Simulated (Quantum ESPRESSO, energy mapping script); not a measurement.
# KTiS2: exchange couplings from total energies

How strongly do the moments of KTiS2 couple under PBE+U (3.3 eV), QE, GBRV? The plan is to run several orders and fit a Heisenberg model.

Method: PBE with U = 3.3 eV on Ti d, ortho-atomic projectors; plane waves, U on orthogonalised atomic orbitals unless named otherwise, collinear spin, no spin–orbit coupling, in Quantum ESPRESSO 7.5.

This is a report of a sequence of runs, with most program output left out.

**1. The starting structure**

The structure is trigonal, space group R3m (No. 160). Conventional cell: a = 3.650 Å, b = 3.650 Å, c = 22.115 Å, α = 90.00°, β = 90.00°, γ = 120.00°. K has 6 S at 3.10 to 3.15 Å nearest. Ti has 6 S at 2.51 to 2.52 Å nearest. S has 3 Ti at 2.51 Å and 3 K at 3.10 Å nearest. Nearest to S lie 3 Ti at 2.52 Å and 3 K at 3.15 Å. Farther neighbours and most contacts between anions are not listed.

The cell comes from a database of computed structures, and need not be the one that the compound takes in experiment.

The U corrects the self-interaction that lets semilocal functionals spread d and f electrons too far. Its value here is typed, not computed. These runs use Quantum ESPRESSO.

**2. A first run with parallel moments**

One run in the crystal's own cell, under PBE with U = 2.4 eV on Ti d, ortho-atomic projectors, Quantum ESPRESSO with GBRV potentials, shows which elements keep a moment. Transition or f elements with 0.3 μB or more enter the spin model; moments induced on other atoms do not.

Input file pw.in:

```
&control
  calculation = 'scf'
  prefix = 'pw'
  outdir = './tmp/'
  pseudo_dir = './pseudo/'
  verbosity = 'low'
/
&system
  ibrav = 0
  nat = 4
  ntyp = 3
  ecutwfc = 45
  ecutrho = 360
  nbnd = 26
  occupations = 'smearing'
  smearing = 'fd'
  degauss = 0.00367493
  nspin = 2
  starting_magnetization(1) = 0.0833
/
&electrons
  conv_thr = 1.0e-08
  electron_maxstep = 120
  mixing_beta = 0.3
  mixing_mode = 'plain'
/
ATOMIC_SPECIES
  Ti 47.8670 Ti.upf
  K 39.0983 K.upf
  S 32.0600 S.upf
CELL_PARAMETERS angstrom
  1.82503222 1.05368284 7.37177871
  -1.82503222 1.05368284 7.37177871
  0.00000000 -2.10736569 7.37177871
ATOMIC_POSITIONS crystal
  Ti 0.98680100 0.98680100 0.98680100
  K 0.81833100 0.81833100 0.81833100
  S 0.38218800 0.38218800 0.38218800
  S 0.59067900 0.59067900 0.59067900
K_POINTS automatic
  8 8 8 0 0 0
HUBBARD {ortho-atomic}
U Ti-3d 2.4
```

Run with:

```sh
$ OMP_NUM_THREADS=1 mpirun -n 8 pw.x -nk 8 -in pw.in > pw.out
```

The job ended after 96 s (8 MPI ranks of Arm Neoverse V2, shared host; peak memory 2.5 GiB; 13 min of CPU time).

Spin moment in the sphere by atom:

```tsv
atom	spin moment in the sphere (μB)
K1	0.004
Ti2	0.821
S3	-0.044
S4	-0.048
```

The run ends ferromagnetic; Ti carries the moments.

**3. Order 1: parallel, cell A of 8 atoms**

The parallel order is the zero of energy for this cell and mesh.

The potential files are GBRV's for PBE; pw.x takes the functional from them. The tables below number the atoms in the order of the source structure, while pw.in lists the atoms with a U first.

Input file pw.in:

```
&control
  calculation = 'scf'
  prefix = 'pw'
  outdir = './tmp/'
  pseudo_dir = './pseudo/'
  verbosity = 'low'
/
&system
  ibrav = 0
  nat = 8
  ntyp = 3
  ecutwfc = 45
  ecutrho = 360
  nbnd = 47
  occupations = 'smearing'
  smearing = 'fd'
  degauss = 0.00367493
  nspin = 2
  starting_magnetization(1) = 0.0833
/
&electrons
  conv_thr = 2.0e-08
  electron_maxstep = 120
  mixing_beta = 0.3
  mixing_mode = 'plain'
/
ATOMIC_SPECIES
  Ti 47.8670 Ti.upf
  K 39.0983 K.upf
  S 32.0600 S.upf
CELL_PARAMETERS angstrom
  -3.65006444 0.00000000 0.00000000
  0.00000000 6.32209707 0.00000000
  1.82503222 -1.05368284 -7.37177871
ATOMIC_POSITIONS crystal
  Ti 0.51979850 0.50659950 0.03959700
  Ti 0.01979850 0.00659950 0.03959700
  K 0.77250350 0.59083450 0.54500700
  K 0.27250350 0.09083450 0.54500700
  S 0.42671800 0.80890600 0.85343600
  S 0.92671800 0.30890600 0.85343600
  S 0.11398150 0.70466050 0.22796300
  S 0.61398150 0.20466050 0.22796300
K_POINTS automatic
  10 6 10 0 0 0
HUBBARD {ortho-atomic}
U Ti-3d 3.3
```

Wall time 15 min (8 MPI ranks); peak memory 3.3 GiB; 2 h of CPU time.

Spin moment in the sphere by atom:

```tsv
atom	spin moment in the sphere (μB)
K1	0.003
K2	0.003
Ti3	0.849
Ti4	0.849
S5	-0.056
S6	-0.056
S7	-0.060
S8	-0.060
```

The run ends ferromagnetic.

**4. Run 2 (compensated +−; cell A, 8 atoms)**

Reversing part of the moments probes the couplings between the two sets.

Changes to pw.in since step 3:

```diff
@@ -10,6 +10,6 @@
   nat = 8
-  ntyp = 3
+  ntyp = 4
   ecutwfc = 45
   ecutrho = 360
-  nbnd = 47
+  nbnd = 46
   occupations = 'smearing'
@@ -19,2 +19,3 @@
   starting_magnetization(1) = 0.0833
+  starting_magnetization(2) = -0.0833
 /
@@ -27,3 +28,4 @@
 ATOMIC_SPECIES
-  Ti 47.8670 Ti.upf
+  Ti1 47.8670 Ti.upf
+  Ti2 47.8670 Ti.upf
   K 39.0983 K.upf
@@ -35,4 +37,4 @@
 ATOMIC_POSITIONS crystal
-  Ti 0.51979850 0.50659950 0.03959700
-  Ti 0.01979850 0.00659950 0.03959700
+  Ti1 0.51979850 0.50659950 0.03959700
+  Ti2 0.01979850 0.00659950 0.03959700
   K 0.77250350 0.59083450 0.54500700
@@ -46,2 +48,3 @@
 HUBBARD {ortho-atomic}
-U Ti-3d 3.3
+U Ti1-3d 3.3
+U Ti2-3d 3.3
```

Elapsed: 19 min, on 8 MPI ranks; peak memory 3.4 GiB.

The run was stopped unfinished when the time set aside for it ran out, so what it printed is not taken as a result.

**5. Run 3 (parallel; cell B, 12 atoms)**

A new cell needs its own zero of energy.

Input file pw.in:

```
&control
  calculation = 'scf'
  prefix = 'pw'
  outdir = './tmp/'
  pseudo_dir = './pseudo/'
  verbosity = 'low'
/
&system
  ibrav = 0
  nat = 12
  ntyp = 3
  ecutwfc = 45
  ecutrho = 360
  nbnd = 68
  occupations = 'smearing'
  smearing = 'fd'
  degauss = 0.00367493
  nspin = 2
  starting_magnetization(1) = 0.0833
/
&electrons
  conv_thr = 3.0e-08
  electron_maxstep = 120
  mixing_beta = 0.3
  mixing_mode = 'plain'
/
ATOMIC_SPECIES
  Ti 47.8670 Ti.upf
  K 39.0983 K.upf
  S 32.0600 S.upf
CELL_PARAMETERS angstrom
  -3.65006444 0.00000000 0.00000000
  -1.82503222 1.05368284 7.37177871
  -1.82503222 9.48314560 -0.00000000
ATOMIC_POSITIONS crystal
  Ti 0.68426533 0.96040300 0.67106633
  Ti 0.01759867 0.96040300 0.00439967
  Ti 0.35093200 0.96040300 0.33773300
  K 0.90889200 0.45499300 0.72722300
  K 0.24222533 0.45499300 0.06055633
  K 0.57555867 0.45499300 0.39388967
  S 0.49041600 0.14656400 0.87260400
  S 0.82374933 0.14656400 0.20593733
  S 0.15708267 0.14656400 0.53927067
  S 0.21242800 0.77203700 0.80310700
  S 0.54576133 0.77203700 0.13644033
  S 0.87909467 0.77203700 0.46977367
K_POINTS automatic
  10 10 10 0 0 0
HUBBARD {ortho-atomic}
U Ti-3d 3.3
```

Elapsed: 19 min, on 8 MPI ranks; peak memory 8.5 GiB.

The run was stopped unfinished when the time set aside for it ran out, so what it printed is not taken as a result.

**6. Parallel start in cell C (12 atoms)**

Input file pw.in:

```
&control
  calculation = 'scf'
  prefix = 'pw'
  outdir = './tmp/'
  pseudo_dir = './pseudo/'
  verbosity = 'low'
/
&system
  ibrav = 0
  nat = 12
  ntyp = 3
  ecutwfc = 45
  ecutrho = 360
  nbnd = 68
  occupations = 'smearing'
  smearing = 'fd'
  degauss = 0.00367493
  nspin = 2
  starting_magnetization(1) = 0.0833
/
&electrons
  conv_thr = 3.0e-08
  electron_maxstep = 120
  mixing_beta = 0.3
  mixing_mode = 'plain'
/
ATOMIC_SPECIES
  Ti 47.8670 Ti.upf
  K 39.0983 K.upf
  S 32.0600 S.upf
CELL_PARAMETERS angstrom
  -5.47509667 -3.16104853 0.00000000
  -5.47509667 3.16104853 0.00000000
  -1.82503222 -1.05368284 -7.37177871
ATOMIC_POSITIONS crystal
  Ti 0.65346767 0.66666667 0.03959700
  Ti 0.32013433 0.33333333 0.03959700
  Ti 0.98680100 0.00000000 0.03959700
  K 0.48499767 0.66666667 0.54500700
  K 0.15166433 0.33333333 0.54500700
  K 0.81833100 0.00000000 0.54500700
  S 0.04885467 0.66666667 0.85343600
  S 0.71552133 0.33333333 0.85343600
  S 0.38218800 0.00000000 0.85343600
  S 0.25734567 0.66666667 0.22796300
  S 0.92401233 0.33333333 0.22796300
  S 0.59067900 0.00000000 0.22796300
K_POINTS automatic
  7 7 5 0 0 0
HUBBARD {ortho-atomic}
U Ti-3d 3.3
```

The job ended after 4 min (8 MPI ranks; peak memory 3.6 GiB).

The run was stopped unfinished when the time set aside for it ran out, so what it printed is not taken as a result.

**7. From energies to couplings**

Each energy difference is a sum of couplings weighted by the pairs that the order reverses. A few near shells are fitted to the differences by least squares. Energies are those extrapolated to zero occupation width, not the free energies F.

The orders that converged (zero: parallel moments in the same cell):

```tsv
order	atoms	energy (meV a magnetic atom)	moments (μB)	moments kept as typed
parallel in cell A	8	0.00	0.85	yes
```

No pair of orders in one cell converged with its signs kept, so no coupling can be fitted.

**8. What came out**

```json
{
 "couplings": "not obtained"
}
```

What this shows: Too few runs finished in the time allowed to form a difference.

[Logs and program files are shortened in this print: banners, set-up blocks, solver, clock and traceback lines can be left out without a mark of their own.]

[Logs are printed without paths, hosts, clocks, repeated set-up lines and the standing remarks that a program may print on its own settings, such as how far it seeks lower states.]

[Hosts, paths, dates, database ids (printed as entryN), source tags and the programs' standing remarks are cut or masked in the printed files.]

[Where a cell is said to come from a database of computed structures, the database is the Materials Project.]
